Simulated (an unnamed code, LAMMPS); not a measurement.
## Liquid aqueous FeCl2 at 298 K (168 atoms): a reference run and its variants

Density of this cell: 1.10 g/cm³. The cell holds 168 atoms: 55 O, 110 H, 1 Fe and 2 Cl. Cell: a = 11.886 Å, b = 11.886 Å, c = 11.886 Å, α = 90.0°, β = 90.0°, γ = 90.0°. 55 H2O, 1 Fe2+, 2 Cl- placed at random, at 1.1 g/cm³; overlaps pushed apart, then 10 ps at 398 K with divalent ions of Li, Roberts, Chakravorty and Merz (J. Chem. Theory Comput. 9, 2733 (2013)); Joung-Cheatham ions (J. Phys. Chem. B 112, 9020 (2008)); SPC/E water (Berendsen, Grigera and Straatsma, J. Phys. Chem. 91, 6269 (1987)). Snapshot after 20 ps at 298 K and fixed volume.

Geometry: as built.

Reference run: Kohn-Sham DFT, PBE, PAW (set soft_2), plane waves (unnamed code), cutoff 420 eV, Γ point, gaussian smearing of 0.05 eV, spin polarised, started with a moment on one atom, ending at 4.0 μB in the cell.

| Item | Value |
| --- | --- |
| r.m.s. force component | 0.5309 eV/Å |
| pressure | -1.476 GPa |
| gap (highest filled to lowest empty level) | 0.1704 eV |
| SCF cycles | 53 |
| time | 3.4 min on 8 threads of Arm Neoverse V2, shared host |

Variants, in no order:
A. cutoff 200 eV
B. own harder PAW set (930 eV)
C. functional BLYP
D. cutoff 600 eV

Q: Order the variants from the smallest to the largest r.m.s. change of the forces.

D, B, C, A.

| variant | Δ force, r.m.s. (meV/Å) | share of r.m.s. force (%) |
| --- | --- | --- |
| D. cutoff 600 eV | 8.56 | 1.61 |
| B. own harder PAW set (930 eV) | 15.1 | 2.84 |
| C. functional BLYP | 46.5 | 8.75 |
| A. cutoff 200 eV | 564 | 106 |

In the spin-polarised runs the search for a state of lower energy was switched off. The run was spin polarised, started with a moment on one atom, ending at 4.0 μB in the cell; that starting order needn't be the real material's, and it bears on forces, charges and levels. Without a Hubbard term or exact exchange, open shells on Fe are likely too delocalised.

[Hosts, paths, dates, database ids (printed as entryN), source tags and the programs' standing remarks are cut or masked in the printed files.]
